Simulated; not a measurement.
# The substitutional impurity Se_N in AlN (F-43m) at charge −1, part 2 of 2

How does the lattice of AlN (F-43m) respond to Se_N at charge −1, and which states lie at the filling edge? The model is a cell of 54 host atoms with 1 N taken out and 1 Se put in.

Plane-wave PAW DFT, r2SCAN; relaxation and single points of a defect supercell at fixed charge in a uniform background.

So far: The structure; Relaxation, r2SCAN.

## Step 3: Single point on the relaxed structure

Level of this step: plane-wave PAW DFT, r2SCAN; single point of a charged defect supercell on the structure relaxed with r2SCAN; PAW set soft_1.

The relaxed structure is kept and the sampling changed to a 2×2×2 shifted mesh. This run also reports how far each state near the gap is spread.

The sampling is now a 2×2×2 shifted mesh.

Contents of qm1.point/input.yaml:

```yaml
crystal:
  checkpoint: "../qm1.relax.run"
  host: checkpoint
total_charge: -1
basis:
  ecutwfc: 500
  xc_grid: 2
hamiltonian:
  xc: r2scan
  pseudopotentials: { kind: paw, paw: { folder: soft_1 } }
kpoints:
  mp_grid: { grid: [2, 2, 2], shift: [0.5, 0.5, 0.5] }
scf:
  occupations: { method: fermi_dirac, width: 0.01 }
  max_iter: 60
output:
  forces: true
  eigenvalues: true
  charged_corrections:
    epsilon: 4.64
    static_epsilon: 8.51
    defect_position: [0.416667, 0.416667, 0.416667]
  eigenstates: { localisation: true }
  populations: true
  band_densities: [{ bands: [v1, v1] }, { bands: [c1, c1] }]
  write_density: true
  write_potential: true
  volumetric_format: npy
  elf: true
checkpoint:
  read: "../qm1.relax.run"
  write: "../qm1.point.run"
  compress: false
  write_wavefunctions: false
  write_every: 100000
```

Command:

```console
$ dft run input.yaml --threads 4 --pin off --max-ram 7536MiB --backend cpu --events-out ev --progress --plain --runs-dir out
```

Numbers of over 12 decimals in the logs are rounded to 6 here.

The log of the run:

```text
[...]
crystal.checkpoint: the structure is that of <dir>, a `relax` run, at its step 10: its result, under r2scan at a charge of -1 e; 54 atoms read, 0 with a starting moment; crystal.structure_sha256 for this input is
[...]
Crystal: 54 atoms, lattice volume = 563.102 Å³
Basis set: ecut = 500 eV, 14331 PW (Γ), exchange–correlation on 144×144×144 points (8 copies of the dense FFT grid, shifted against one another)
Bands: 168, of which v1, the nominal top of the filled ones, is band 114 counted from 1 (113 counted from 0)
Symmetry: 1 space group operations
[...]
k-points: 4 of 8 (time reversal used)
[...]
SCF iter   7: F=-30143.998191 eV  HF=-30143.998191 eV  |F-HF|=5.12e-9  |Δ(HF+E_count)|=   1.05e-7  Δρ=3.87e-6  dr2=6.31e-8  dr2_τ=4.51e-9  ethr=4.39e-11  ⟨swp⟩=17.5  Hψ=5766  notcnv=0
SCF 1 converged in 7 iterations: F = -30143.998191 eV  dr2 = 6.31e-8
[...]
SCF converged after 7 iterations
Free energy (F): -30143.998191 eV
[...]
Internal energy: -30143.998191 eV  (E = F + TS)
E sigma→0 (E₀):  -30143.998191 eV
Fermi energy:    10.989970 eV
[...]
--- Forces (eV/Å), atoms counted from 1 ---
  atom   1  Al     0.01423898    -0.01389525    -0.01415729
  atom   2  N      0.17081699    -0.11222947    -0.11154556
  [... 24 atoms left out ...]
  atom  27  Al     0.05556764     0.00952718     0.01336581
  atom  28  Se    -0.06597887    -0.00274483    -0.00342972
  atom  29  Al     0.08511672     0.11862237     0.00241760
  [... 2 atoms left out ...]
  atom  32  N     -0.07692262     0.02294136     0.00547357
  atom  33  Al     0.08253789     0.00250217     0.11344200
  atom  34  N     -0.09633273    -0.04667837    -0.05357260
  [... 5 atoms left out ...]
  atom  40  N     -0.08146069    -0.09001724     0.18053907
  [... 3 atoms left out ...]
  atom  44  N     -0.07958181     0.17863407    -0.09263213
  atom  45  Al     0.30068206    -0.26231468    -0.25870518
  atom  46  N     -0.24842008     0.01902296     0.02021181
  [... 8 atoms left out ...]
  max |Σ_I F_I| component: 1.41e-2 eV/Å
--- Charged-cell corrections in eV (Makov–Payne, q = -1.000 e, ε = 4.640 of the electrons, 8.510 with the ions) ---
[...]
E_corr1          = +0.542727  (monopole, q²α_M/2εL)
  F Makov-Payne    = n/a  (the rows are of the electrons' constant alone; dft place-levels tells what screens the charge)
[...]
--- Band table (eV) ---
[...]
[... further k-points left out ...]
--- Löwdin populations: 54 sites ---
  site symbol       q [e]
     0     Al      1.8990
     1      N      6.0629
  [... 24 atoms left out ...]
    26     Al      2.0022
    27     Se     16.1697
    28     Al      2.0030
  [... 2 atoms left out ...]
    31      N      6.0693
    32     Al      2.0029
    33      N      6.0684
  [... 5 atoms left out ...]
    39      N      6.0822
  [... 3 atoms left out ...]
    43      N      6.0822
    44     Al      2.2072
    45      N      6.0816
  [... 8 atoms left out ...]
  spilling = 0.008466 (of n_electrons = 228.000000)
--- Band densities, each state counted as filled ---
  window                                       electrons  max residual (eV)  cut levels
  bands: [v1, v1]                               2.000000             1.0e-9           0
  bands: [c1, c1]                               2.000000             6.5e-5           0
```

Wall time 52 s (4 threads of Arm Neoverse V1, shared host); peak memory 2.6 GiB; 3.2 min of CPU time.

In the SCF lines HF is the Harris–Foulkes energy and dr2 the Hartree energy of the density residual, in eV; the loop may stop once dr2 is under the threshold and the program's other checks hold. Hψ counts applications of the Hamiltonian.

Under r2SCAN at a 2×2×2 shifted mesh the largest force component on this structure is 0.33 eV/Å, so it isn't at rest in these settings.

From eigenstates.tsv, first k-point; energies on the run's zero. The participation number counts the atoms that a state is spread over, of 54; bands count from 0.

```csv
spin,band,energy (eV),occupation,participation,largest share on,share
both,108,6.791,2.00,25.7,N36,0.06
both,109,6.833,2.00,22.9,N10,0.08
both,110,6.990,2.00,9.4,N46,0.20
both,111,7.352,2.00,12.2,Se28,0.17
both,112,7.587,2.00,8.2,Se28,0.24
both,113,10.402,2.00,12.4,Al45,0.18
both,114,11.881,0.00,40.3,Al27,0.05
both,115,12.040,0.00,45.1,Al29,0.04
both,116,12.223,0.00,44.4,Al27,0.05
both,117,12.556,0.00,49.5,Al35,0.04
both,118,12.782,0.00,44.0,Al37,0.05
```

Under r2SCAN at the first k-point of a 2×2×2 shifted mesh, the highest filled state is spread over 12 of 54 atoms, and the lowest empty one, 1.48 eV above it, is spread over 40 of 54 atoms.

Valence electrons by atom (Löwdin), nearest atoms first, with the excess over far atoms of the same element, which can also hold differences between inequivalent host sites (the log counts sites from 0):

```csv
atom,distance from the centre (Å),electrons,excess
Se28,0.08,16.170,-
Al33,2.22,2.003,0.069
Al29,2.22,2.003,0.069
Al27,2.24,2.002,0.068
Al45,2.43,2.207,0.273
N46,3.12,6.082,0.023
N32,3.12,6.069,0.011
N44,3.12,6.082,0.023
```

Smooth density of the highest filled band in the ac plane at fractional y = 0.417, through the centre, with atoms of N and Se within 0.45 Å of it.

Values in units of 1e-2 Å⁻³, 13 rows by 16 columns, each cell a mean:
```
0.2 0.3 0.1 0.7 0.8 0.3 0.0 0.0 0.0 0.1 0.4 0.7 0.3 0.1 0.2 0.2
0.1 0.1 0.0 0.1 0.2 0.1 0.0 0.0 0.0 0.0 0.0 0.1 0.1 0.0 0.0 0.0
0.3 0.4 0.1 0.0 0.1 0.1 0.3 0.2 0.0 0.0 0.1 0.4 0.4 0.1 0.0 0.0
0.0 0.1 0.1 0.0 0.0 0.0 0.2 0.4 0.1 0.1 0.1 0.3 0.4 0.1 0.0 0.0
0.1 0.0 0.0 0.1 0.1 0.0 0.1 0.1 0.1 0.3 0.5 0.2 0.2 0.1 0.0 0.1
0.1 0.1 0.0 0.1 0.1 0.1 0.0 0.0 0.1 0.3 1.1 1.1 0.3 0.0 0.0 0.0
0.1 0.0 0.0 0.0 0.1 0.0 0.0 0.1 0.0 0.0 0.4 1.8 0.6 0.0 0.0 0.0
0.4 0.3 0.0 0.0 0.1 0.0 0.0 0.1 0.1 0.0 0.4 3.7 8.5 1.7 0.2 0.1
0.1 0.2 0.1 0.0 0.1 0.0 0.0 0.1 0.1 0.1 0.3 1.1 2.9 1.3 0.3 0.1
0.3 0.1 0.0 0.0 0.0 0.0 0.0 0.0 0.0 0.1 0.3 0.2 0.5 1.3 0.9 0.2
1.4 0.9 0.1 0.1 0.1 0.0 0.1 0.1 0.0 0.0 0.4 1.7 0.7 1.9 2.2 0.4
4.8 7.6 0.9 0.4 0.1 0.2 0.4 0.4 0.1 0.2 0.4 3.2 9.1 1.1 0.9 0.3
1.3 2.9 2.3 1.8 0.8 0.1 0.2 0.3 0.1 0.4 1.1 2.0 2.3 2.0 0.3 0.1
```
Columns run along a (9.3 Å), rows up along c (9.3 Å). Atoms in or near the plane, at fractional coordinates: N at (0.09, 0.07), N at (0.07, 0.42), N at (0.07, 0.76), N at (0.42, 0.08), Se at (0.43, 0.41), N at (0.42, 0.75), N at (0.75, 0.07), N at (0.75, 0.42), N at (0.75, 0.75).

Smooth density of the lowest empty band in the ac plane at fractional y = 0.417, through the centre, with atoms of N and Se within 0.45 Å of it.

Ten steps, logarithmic in the rise over the least value, from '0' (0.03 × 1e-2 Å⁻³) to '9' (3.32 × 1e-2 Å⁻³), each cell a mean:
```
54212332233212444333300245
43333331222223444322211123
33344432232233443322222112
44334542355223443233222112
56533442377512333246521112
46763343268642333357751232
36775344457764333246752454
53554345544444343224532466
65222234543112233222211467
65321123443100122222111356
54322212333211122343211235
44211222333222112465311123
46642122343333210477520112
46874222343333320258852112
34675333333333332258974333
33344344333333333346764444
43233345432333334433222345
54344444542233323333233345
54345554443123321233344444
66424543354102220144234433
68852442367511232268723431
69985332378642333469963343
58887433357654433577874345
55666533345544443356444345
```
Columns run along a (9.3 Å), rows up along c (9.3 Å). Atoms in or near the plane, at fractional coordinates: N at (0.09, 0.07), N at (0.07, 0.42), N at (0.07, 0.76), N at (0.42, 0.08), Se at (0.43, 0.41), N at (0.42, 0.75), N at (0.75, 0.07), N at (0.75, 0.42), N at (0.75, 0.75).

ELF in the ac plane at fractional y = 0.417, through the centre, with atoms of N and Se within 0.45 Å of it. It is the smooth field of the valence electrons, not physical close to the nuclei.

Ten even steps from '_' (0.04) to '@' (0.85), each cell a mean:
```
..==##%%%%%%++____::**%%%%%%**::____==##%%%%%%++..__
==::::------::....::..::----::....::..::--==--....--
@@##==..____..--##%%##--..____..++%%%%++..______--##
@@@@%%++::__..++%%@@@@%%++..__::##@@@@@@##::____==%%
%%**##%%**::..**%%%%**%%%%++..::##@@%%##%%##--..==%%
@@==::##@@**..==@@%%--::%%%%==..**@@**..++@@##::--%%
@@%%++##@@%%::..##@@##++%%@@##::--%%@@++++@@@@++..**
##@@@@@@@@%%--__::##@@@@@@@@%%--__++@@@@%%@@@@##....
..++**##**++::....::==**####**::____--**######++..__
::::::::::....==##**--::::::::..::--::::::--::....::
%%##==..____::**@@@@%%++::____..**%%%%**::______--##
@@@@%%++..__::##%%@@@@%%**::__::##@@@@@@##--____==%%
@@##%%%%==..::**%%##++**%%**::..**@@##**%%%%--..==%%
%%----%%%%--::**%%##....++%%**::==%%##::==@@##::--%%
@@##==##@@##::++@@@@++..==%%@@++::##@@##**@@@@++::**
%%@@%%@@@@%%--::##@@@@##**%%@@%%----%%@@%%@@@@##::--
::++####%%##--__::**%%%%%%%%%%##--..::++******==..__
::::::--==--..__..::--==++**++--::......::::::..__..
##**==..____..==####==::....__..--****==..........==
@@@@%%++::__..**@@@@@@**--____..++%%@@@@**::....::**
@@%%%%%%**::..++%%@@%%%%%%==__::##@@@@%%%%**::..::**
@@**::**@@**..==%%%%::--%%%%--..##@@**::**%%**::..**
@@@@====@@@@==::##@@**--##@@##::==@@@@====@@@@++..==
**@@@@%%@@@@##..::%%@@@@@@@@%%--..**@@@@%%@@@@##..__
```
Columns run along a (9.3 Å), rows up along c (9.3 Å). Atoms in or near the plane, at fractional coordinates: N at (0.09, 0.07), N at (0.07, 0.42), N at (0.07, 0.76), N at (0.42, 0.08), Se at (0.43, 0.41), N at (0.42, 0.75), N at (0.75, 0.07), N at (0.75, 0.42), N at (0.75, 0.75).

From the caveats of place-levels on the r2SCAN run of this state at a 2×2×2 shifted mesh, each cut to its opening words:

- charge −1: it parts from the run at its places by a charge that spreads by about 1.4 Å along one vector (1.3 Å or more is wide), by its potential at epsilon 4.64, taken [...]
- charge −1: its alignment with the host at atomic sites is doubtful: the mean over the far sites moves by +0.1866 eV from their farther parts to their nearer, more than [...]
- charge −1: the host's ions (past the first shell or, of a walk that freed a part, those that it held) aren't shown at rest: they stand up to 0.193 Å off their sites, 1.97 [...]

## Step 4: What came out

- charge: −1
- total moment: none, the run has no spin polarisation
- energy gained in the first finished relaxation of this state as set up: 10.66 eV, from the randomly displaced start
- largest displacement from the ideal sites: 0.54 Å
- neighbours of Se28: Al 2.25, Al 2.25, Al 2.26, Al 2.35, N 3.06, N 3.06, N 3.06 Å
- move of Se28 off its site: 0.08 Å
- highest filled state at the first k-point: spread over 12 of 54 atoms
- lowest empty state at the first k-point: 1.48 eV above it, spread over 40 of 54 atoms

In words: At charge −1 the cell relaxes by 10.66 eV from its start (a figure that depends in part on that start) in its first finished relaxation; after the last one (r2SCAN) atoms stand up to 0.54 Å from the ideal sites; at the first k-point the highest filled state is spread over 12 of 54 atoms and the lowest empty one lies 1.48 eV above it. place-levels (r2SCAN) holds charge −1 at 0 μB, and puts (0/−1) at 4.33 eV above the valence top, with a gap of 3.92 eV. The energy fell by 10.664 eV from the randomly displaced start; against the sites as typed, Al45 ends farthest off, by 0.54 Å, once the mean shift is taken out. Against a neutral run at the same places, place-levels reads the difference in charge as wide (1.43 Å where it is widest against the cell, wide from 1.31 Å); the carrier so read can be that of either run. Keep in mind: r2SCAN makes the gap too small and tends to spread out bound carriers; force components of up to 0.33 eV/Å remain in a run at the final settings.

[Logs are printed without paths, hosts, clocks, repeated set-up lines and the standing remarks that a program may print on its own settings, such as how far it seeks lower states.]

[Hosts, paths, dates, database ids (printed as entryN), source tags and the programs' standing remarks are cut or masked in the printed files.]

[A defect's name tells the site on which it was built; relaxed atoms can leave that site.]

[For some hosts the program warned that the k-mesh of the response run may be too coarse for force constants and the static dielectric constant; such warnings are not shown here.]
